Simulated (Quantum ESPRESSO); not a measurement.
# HfS2 (P-3m1): what a setting does to the phonons, part 2 of 2

Which settings are enough for the phonons of HfS2 (P-3m1)?

Quantum ESPRESSO 7.5; DFT LDA, scalar-relativistic, plane waves, PseudoDojo norm-conserving pseudopotentials.

So far. Step 21 (The series together: ecutwfc): The optical modes lie up to 4.9 cm⁻¹ from the reference run of the series, and 0.01 cm⁻¹ in the run next to it. These are the frequencies of ph.x before the sum rule. Step 31 (Linear response at Γ, k mesh 8×8×4): The highest optical mode without the LO-TO term lies at 334.8 cm⁻¹, +0.0 from the run before, and the lowest at 153.3 cm⁻¹. The relaxed cell has a = 3.549, c = 5.675 Å (conventional setting).

## Step 32: Zone-centre response, k mesh 9×9×4

It starts from a fresh copy of the ground state of step 4.

File ph.in:

```
phonons
&inputph
   prefix = 'x'
   outdir = './tmp'
   fildyn = 's.dyn'
   tr2_ph = 1.0d-18
   epsil = .true.
/
0.000000000000 0.000000000000 0.000000000000
```

Launch:

```sh
> OMP_NUM_THREADS=1 mpirun -n 8 ph.x -nk 8 -in ph.in > ph.out
```

Elapsed: 3.1 min, on 8 MPI ranks of Arm Neoverse V2, shared host.

The highest optical mode without the LO-TO term lies at 334.8 cm⁻¹, -0.0 from the run before, and the lowest at 154.7 cm⁻¹.

## Step 33: Ground state, k mesh 13×13×6

File scf.in:

```
&control
   calculation = 'scf'
   prefix = 'x'
   outdir = './tmp'
   pseudo_dir = './pseudo'
   tprnfor = .true.
   tstress = .true.
/
&system
   ibrav = 0
   nat = 3
   ntyp = 2
   ecutwfc = 58.0
   occupations = 'fixed'
   nbnd = 14
/
&electrons
   conv_thr = 1.0d-12
   mixing_beta = 0.7
   electron_maxstep = 100
/
ATOMIC_SPECIES
 Hf    178.4900  Hf.upf
 S      32.0600  S.upf
CELL_PARAMETERS angstrom
     3.549497893    0.000000000    0.000000000
    -1.774748947    3.073955346    0.000000000
     0.000000000    0.000000000    5.675294518
ATOMIC_POSITIONS crystal
 Hf     0.000000000   0.000000000   0.000000000
 S      0.666666667   0.333333333   0.745994870
 S      0.333333333   0.666666667   0.254005130
K_POINTS automatic
 13 13 6 0 0 0
```

Launch:

```sh
> OMP_NUM_THREADS=1 mpirun -n 8 pw.x -nk 8 -in scf.in > scf.out
```

Run time: 18 s. Hardware: 8 MPI ranks; 2.4 min of CPU time.

## Step 34: Zone-centre response, k mesh 13×13×6

It starts from a fresh copy of the ground state of step 33.

ph.in is that of step 32.

Launch:

```sh
> OMP_NUM_THREADS=1 mpirun -n 8 ph.x -nk 8 -in ph.in > ph.out
```

Elapsed: 7.6 min, on 8 MPI ranks; 61 min of CPU time.

The highest optical mode without the LO-TO term lies at 334.7 cm⁻¹, -0.1 from the run before, and the lowest at 156.1 cm⁻¹.

## Step 35: The series together: k divisions

No sum rule. Series, by row:

| k divisions (longest) | mode 1 (cm⁻¹) | mode 2 (cm⁻¹) | mode 3 (cm⁻¹) | mode 4 (cm⁻¹) | mode 5 (cm⁻¹) | mode 6 (cm⁻¹) | mode 7 (cm⁻¹) | mode 8 (cm⁻¹) | mode 9 (cm⁻¹) | mean ε∞ | pressure (GPa) | CPU time (s) |
| --- | --- | --- | --- | --- | --- | --- | --- | --- | --- | --- | --- | --- |
| 2 | -285.7 | -285.7 | -0.1 | 0.18 | 0.18 | 275.1 | 275.1 | 299.3 | 334.8 | 38.25 | 2.84 | 105.6 |
| 3 | -66.29 | -66.29 | 0.22 | 0.46 | 0.46 | 267.4 | 267.4 | 294.5 | 330.9 | 18.67 | -0.3 | 186.7 |
| 4 | 0.72 | 0.83 | 0.83 | 89.09 | 89.09 | 264.7 | 264.7 | 306.6 | 336.2 | 16.09 | 0.6 | 311.9 |
| 6 | 0.66 | 0.81 | 0.81 | 144.7 | 144.7 | 264.7 | 264.7 | 308.7 | 334.8 | 12.34 | 0.11 | 805.2 |
| 8 | 0.28 | 0.54 | 0.54 | 153.3 | 153.3 | 265 | 265 | 308.6 | 334.8 | 11.07 | 0.01 | 1334 |
| 9 | -0.45 | 0.2 | 0.2 | 154.7 | 154.7 | 265 | 265 | 308.6 | 334.8 | 10.75 | -0.01 | 1564 |
| 13 | 0.34 | 0.58 | 0.58 | 156.1 | 156.1 | 265.1 | 265.1 | 308.6 | 334.7 | 10.29 | -0.02 | 3784 |

Shifts of the modes along the series. The frequency less that of the tightest run by k divisions:

```csv
k divisions,optical mode 1 (cm⁻¹),optical mode 3 (cm⁻¹),optical mode 5 (cm⁻¹),optical mode 6 (cm⁻¹)
2.00,-442,10.1,-9.29,0.11
3.00,-222,2.29,-14.1,-3.82
4.00,-67.0,-0.37,-2.05,1.51
6.00,-11.4,-0.34,0.03,0.09
8.00,-2.82,-0.06,0.02,0.1
9.00,-1.43,-0.02,-0.01,0.08
13.00,0,0,0,0
```

The loosest runs are far off; in its optical modes the run next to the reference lies 1.43 cm⁻¹ from it.

## Step 36: Self-consistent run for the response, ecutrho 232 Ry

scf.in: that of step 33 with these lines changed.

```diff
@@ -33,2 +33,2 @@
 K_POINTS automatic
- 13 13 6 0 0 0
+ 9 9 4 0 0 0
```

Launch:

```sh
> OMP_NUM_THREADS=1 mpirun -n 8 pw.x -nk 8 -in scf.in > scf.out
```

Wall time 8.4 s (8 MPI ranks).

## Step 37: Linear response at Γ, ecutrho 232 Ry

The density cutoff sets the real-space grid. Four times the wave cutoff is exact for the density of norm-conserving files; finer grids help exchange and correlation, core corrections and augmentation charges.

It starts from a fresh copy of the ground state of step 36.

ph.in is that of step 34.

Launch:

```sh
> OMP_NUM_THREADS=1 mpirun -n 8 ph.x -nk 8 -in ph.in > ph.out
```

The job ended after 1.7 min (8 MPI ranks).

The run was cut off at its time limit.

## Step 38: Self-consistent run for the response, ecutrho 348 Ry

scf.in: that of step 36 with these lines changed.

```diff
@@ -13,2 +13,3 @@
    ecutwfc = 58.0
+   ecutrho = 348.0
    occupations = 'fixed'
```

Launch:

```sh
> OMP_NUM_THREADS=1 mpirun -n 8 pw.x -nk 8 -in scf.in > scf.out
```

Run time: 8 s. Hardware: 8 MPI ranks.

## Step 39: Linear response at Γ, ecutrho 348 Ry

It starts from a fresh copy of the ground state of step 38.

ph.in is that of step 37.

Launch:

```sh
> OMP_NUM_THREADS=1 mpirun -n 8 ph.x -nk 8 -in ph.in > ph.out
```

Wall time 2 min (8 MPI ranks).

The run was cut off at its time limit.

## Step 40: Ground state, ecutrho 464 Ry

scf.in: that of step 38 with these lines changed.

```diff
@@ -13,3 +13,3 @@
    ecutwfc = 58.0
-   ecutrho = 348.0
+   ecutrho = 464.0
    occupations = 'fixed'
```

Launch:

```sh
> OMP_NUM_THREADS=1 mpirun -n 8 pw.x -nk 8 -in scf.in > scf.out
```

The job ended after 8.1 s (8 MPI ranks; 63 s of CPU time).

## Step 41: Linear response at Γ, ecutrho 464 Ry

It starts from a fresh copy of the ground state of step 40.

ph.in is that of step 39.

Launch:

```sh
> OMP_NUM_THREADS=1 mpirun -n 8 ph.x -nk 8 -in ph.in > ph.out
```

It took 2.4 min on 8 MPI ranks.

The run was cut off at its time limit.

## Step 42: Self-consistent run for the response, ecutrho 580 Ry

scf.in: that of step 40 with these lines changed.

```diff
@@ -13,3 +13,3 @@
    ecutwfc = 58.0
-   ecutrho = 464.0
+   ecutrho = 580.0
    occupations = 'fixed'
```

Launch:

```sh
> OMP_NUM_THREADS=1 mpirun -n 8 pw.x -nk 8 -in scf.in > scf.out
```

The job ended after 8.3 s (8 MPI ranks; 66 s of CPU time).

## Step 43: Linear response at Γ, ecutrho 580 Ry

It starts from a fresh copy of the ground state of step 42.

ph.in is that of step 41.

Launch:

```sh
> OMP_NUM_THREADS=1 mpirun -n 8 ph.x -nk 8 -in ph.in > ph.out
```

Wall time 3.1 min (8 MPI ranks).

The run was cut off at its time limit.

## Step 44: Ground state, ecutrho 696 Ry

scf.in: that of step 42 with these lines changed.

```diff
@@ -13,3 +13,3 @@
    ecutwfc = 58.0
-   ecutrho = 580.0
+   ecutrho = 696.0
    occupations = 'fixed'
```

Launch:

```sh
> OMP_NUM_THREADS=1 mpirun -n 8 pw.x -nk 8 -in scf.in > scf.out
```

Elapsed: 8.8 s, on 8 MPI ranks.

## Step 45: Zone-centre response, ecutrho 696 Ry

It starts from a fresh copy of the ground state of step 44.

ph.in is that of step 43.

Launch:

```sh
> OMP_NUM_THREADS=1 mpirun -n 8 ph.x -nk 8 -in ph.in > ph.out
```

Elapsed: 3.4 min, on 8 MPI ranks.

The highest optical mode without the LO-TO term lies at 334.8 cm⁻¹, and the lowest at 154.7 cm⁻¹.

## Step 46: Self-consistent run for the response, conv_thr 0.0001 Ry

scf.in: that of step 44 with these lines changed.

```diff
@@ -13,3 +13,2 @@
    ecutwfc = 58.0
-   ecutrho = 696.0
    occupations = 'fixed'
@@ -18,3 +17,3 @@
 &electrons
-   conv_thr = 1.0d-12
+   conv_thr = 1.0d-04
    mixing_beta = 0.7
```

Launch:

```sh
> OMP_NUM_THREADS=1 mpirun -n 8 pw.x -nk 8 -in scf.in > scf.out
```

It took 4.3 s on 8 MPI ranks; 33 s of CPU time.

## Step 47: Linear response at Γ, conv_thr 0.0001 Ry

A loose ground state leaves noise in the wavefunctions that the response inherits.

It starts from a fresh copy of the ground state of step 46.

ph.in is that of step 45.

Launch:

```sh
> OMP_NUM_THREADS=1 mpirun -n 8 ph.x -nk 8 -in ph.in > ph.out
```

The job ended after 57 s (8 MPI ranks).

The run was cut off at its time limit.

## Step 48: Self-consistent run for the response, conv_thr 1e-06 Ry

scf.in: that of step 46 with these lines changed.

```diff
@@ -17,3 +17,3 @@
 &electrons
-   conv_thr = 1.0d-04
+   conv_thr = 1.0d-06
    mixing_beta = 0.7
```

Launch:

```sh
> OMP_NUM_THREADS=1 mpirun -n 8 pw.x -nk 8 -in scf.in > scf.out
```

It took 5 s on 8 MPI ranks; 39 s of CPU time.

## Step 49: Zone-centre response, conv_thr 1e-06 Ry

It starts from a fresh copy of the ground state of step 48.

ph.in is that of step 47.

Launch:

```sh
> OMP_NUM_THREADS=1 mpirun -n 8 ph.x -nk 8 -in ph.in > ph.out
```

Elapsed: 64 s, on 8 MPI ranks.

The run was cut off at its time limit.

## Step 50: Self-consistent run for the response, conv_thr 1e-08 Ry

scf.in: that of step 48 with these lines changed.

```diff
@@ -17,3 +17,3 @@
 &electrons
-   conv_thr = 1.0d-06
+   conv_thr = 1.0d-08
    mixing_beta = 0.7
```

Launch:

```sh
> OMP_NUM_THREADS=1 mpirun -n 8 pw.x -nk 8 -in scf.in > scf.out
```

Run time: 6.8 s. Hardware: 8 MPI ranks; 53 s of CPU time.

## Step 51: Zone-centre response, conv_thr 1e-08 Ry

It starts from a fresh copy of the ground state of step 50.

ph.in is that of step 49.

Launch:

```sh
> OMP_NUM_THREADS=1 mpirun -n 8 ph.x -nk 8 -in ph.in > ph.out
```

Wall time 74 s (8 MPI ranks).

The run was cut off at its time limit.

## Step 52: Ground state, conv_thr 1e-10 Ry

scf.in: that of step 50 with these lines changed.

```diff
@@ -17,3 +17,3 @@
 &electrons
-   conv_thr = 1.0d-08
+   conv_thr = 1.0d-10
    mixing_beta = 0.7
```

Launch:

```sh
> OMP_NUM_THREADS=1 mpirun -n 8 pw.x -nk 8 -in scf.in > scf.out
```

Elapsed: 7.3 s, on 8 MPI ranks; 57 s of CPU time.

## Step 53: Linear response at Γ, conv_thr 1e-10 Ry

It starts from a fresh copy of the ground state of step 52.

ph.in is that of step 51.

Launch:

```sh
> OMP_NUM_THREADS=1 mpirun -n 8 ph.x -nk 8 -in ph.in > ph.out
```

Wall time 92 s (8 MPI ranks).

The run was cut off at its time limit.

## Step 54: Self-consistent run for the response, conv_thr 1e-12 Ry

scf.in: that of step 52 with these lines changed.

```diff
@@ -17,3 +17,3 @@
 &electrons
-   conv_thr = 1.0d-10
+   conv_thr = 1.0d-12
    mixing_beta = 0.7
```

Launch:

```sh
> OMP_NUM_THREADS=1 mpirun -n 8 pw.x -nk 8 -in scf.in > scf.out
```

Run time: 8.2 s. Hardware: 8 MPI ranks; 64 s of CPU time.

## Step 55: Zone-centre response, conv_thr 1e-12 Ry

It starts from a fresh copy of the ground state of step 54.

ph.in is that of step 53.

Launch:

```sh
> OMP_NUM_THREADS=1 mpirun -n 8 ph.x -nk 8 -in ph.in > ph.out
```

It took 2.2 min on 8 MPI ranks.

The run was cut off at its time limit.

## Step 56: Zone-centre response, tr2_ph 1e-08

tr2_ph bounds the squared change of the induced potential; errors in the frequencies go with its root.

It starts from a fresh copy of the ground state of step 54.

ph.in: that of step 55 with these lines changed.

```diff
@@ -5,3 +5,3 @@
    fildyn = 's.dyn'
-   tr2_ph = 1.0d-18
+   tr2_ph = 1.0d-08
    epsil = .true.
```

It took 15 s on 8 MPI ranks.

The run was cut off at its time limit.

## Step 57: Zone-centre response, tr2_ph 1e-10

It starts from a fresh copy of the ground state of step 54.

ph.in: that of step 56 with these lines changed.

```diff
@@ -5,3 +5,3 @@
    fildyn = 's.dyn'
-   tr2_ph = 1.0d-08
+   tr2_ph = 1.0d-10
    epsil = .true.
```

Elapsed: 16 s, on 8 MPI ranks.

The run was cut off at its time limit.

## Step 58: Linear response at Γ, tr2_ph 1e-12

It starts from a fresh copy of the ground state of step 54.

ph.in: that of step 57 with these lines changed.

```diff
@@ -5,3 +5,3 @@
    fildyn = 's.dyn'
-   tr2_ph = 1.0d-10
+   tr2_ph = 1.0d-12
    epsil = .true.
```

Elapsed: 17 s, on 8 MPI ranks.

The run was cut off at its time limit.

## Step 59: Zone-centre response, tr2_ph 1e-14

It starts from a fresh copy of the ground state of step 54.

ph.in: that of step 58 with these lines changed.

```diff
@@ -5,3 +5,3 @@
    fildyn = 's.dyn'
-   tr2_ph = 1.0d-12
+   tr2_ph = 1.0d-14
    epsil = .true.
```

The job ended after 18 s (8 MPI ranks).

The run was cut off at its time limit.

## Step 60: Linear response at Γ, tr2_ph 1e-16

It starts from a fresh copy of the ground state of step 54.

ph.in: that of step 59 with these lines changed.

```diff
@@ -5,3 +5,3 @@
    fildyn = 's.dyn'
-   tr2_ph = 1.0d-14
+   tr2_ph = 1.0d-16
    epsil = .true.
```

Wall time 19 s (8 MPI ranks).

The run was cut off at its time limit.

## Step 61: Linear response at Γ, tr2_ph 1e-18

It starts from a fresh copy of the ground state of step 54.

ph.in: that of step 60 with these lines changed.

```diff
@@ -5,3 +5,3 @@
    fildyn = 's.dyn'
-   tr2_ph = 1.0d-16
+   tr2_ph = 1.0d-18
    epsil = .true.
```

Run time: 21 s. Hardware: 8 MPI ranks.

The run was cut off at its time limit.

## Step 62: Zone-centre response, tr2_ph 1e-20

It starts from a fresh copy of the ground state of step 54.

ph.in: that of step 61 with these lines changed.

```diff
@@ -5,3 +5,3 @@
    fildyn = 's.dyn'
-   tr2_ph = 1.0d-18
+   tr2_ph = 1.0d-20
    epsil = .true.
```

Wall time 26 s (8 MPI ranks).

The run was cut off at its time limit.

## Step 63: What came out

- space group after relaxation: P-3m1
- volume per atom: 20.6 Å³
- gap on the k-mesh: 0.654 eV
- highest optical zone-centre mode (no LO-TO term): 334.8 cm⁻¹
- lowest optical zone-centre mode: 154.7 cm⁻¹
- highest mode moved by the LO-TO term (probably not converged in the k mesh): 326.9 cm⁻¹
- mean high-frequency dielectric constant (probably not converged in the k mesh): 10.7
- largest Born charge in size (third of the trace) (probably not converged in the k mesh): 5.41 e
- mean static dielectric constant (probably not converged in the k mesh): 34.5
- imaginary optical modes at the zone centre (no q mesh in this session): none
- shift between the two tightest values of ecutwfc: 0.010 cm⁻¹
- shift between the two tightest values of k divisions: 1.4 cm⁻¹

What this shows: The step to the tightest k divisions moves no mode (acoustic ones at Γ apart) by more than 1.45 cm⁻¹. Over the series in k divisions the highest listed mode runs from 330.9 to 336.2 cm⁻¹ and the CPU time spans a factor of 36. The step to the tightest ecutwfc moves no mode (acoustic ones at Γ apart) by more than 0.05 cm⁻¹, and from ecutwfc 38 Ry on these modes hold within 1 cm⁻¹ of the tightest run. Over the series in ecutwfc the highest listed mode runs from 334.7 to 335.8 cm⁻¹ and the CPU time spans a factor of 12. At the LDA level the optical modes of HfS2 (P-3m1) at the zone centre (no LO-TO term) run from 155 to 335 cm⁻¹. Along the directions run, the highest mode that the macroscopic field moves lies at 327 cm⁻¹. Lattice motion raises the mean dielectric constant from 10.75 to 34.52. The Born charges miss their sum rule by 0.099 e, a sign that the k mesh or the cutoff is short for the field response. Loose values of k divisions turn the lowest mode imaginary, an artefact that vanishes at the tightest setting. ε∞, the Born charges and what follows from them are probably not converged in the k mesh. Of the 6 optical modes, 3 are infrared active alone and 3 are Raman active alone; inversion symmetry keeps the two sets apart. These are harmonic frequencies at zero temperature: anharmonic shifts and linewidths and thermal expansion are left out. Spin-orbit coupling is left out, which can matter for the heavy elements here. The structure comes from a database and need not be the phase that is stable at ambient conditions.

Computed beside measured:

| quantity | measured | LDA PseudoDojo norm-conserving, Quantum ESPRESSO |
| --- | --- | --- |
| lattice constant a (Å) | 3.63 | 3.549 (-2.2 %) |
| lattice constant c (Å) | 5.86 | 5.675 (-3.2 %) |
| Raman mode, Eg (in-plane) at Gamma (cm⁻¹) | 260.8 | 265 (+1.6 %) |
| Raman mode, A1g (out-of-plane) at Gamma (cm⁻¹) | 337.4 | 335 (-0.8 %) |

Measured values from pmc:9565717 (2022) and arxiv:2212.05924 (2022).

How well it matches: The lattice constant a is off by -2.2 %: a clear miss. The lattice constant c is off by -3.2 %: a clear miss. The Raman mode is off by +1.6 %: good agreement. The Raman mode is off by -0.8 %: good agreement. The grades are ours: good and fair within 0.7 and 1.5 % for the lattice constant a, 0.8 and 2 % for the lattice constant c and 3 and 7 % for the Raman mode. For lattice constants and Raman mode the calculation has a static lattice, without zero-point motion or thermal expansion (measured at up to 300 K). Limits of convergence are named above.

[Host names and launcher messages were left out of these logs when they were recorded.]

[Logs are printed without paths, hosts, clocks, repeated set-up lines and the standing remarks that a program may print on its own settings, such as how far it seeks lower states.]

[Hosts, paths, dates, database ids (printed as entryN), source tags and the programs' standing remarks are cut or masked in the printed files.]
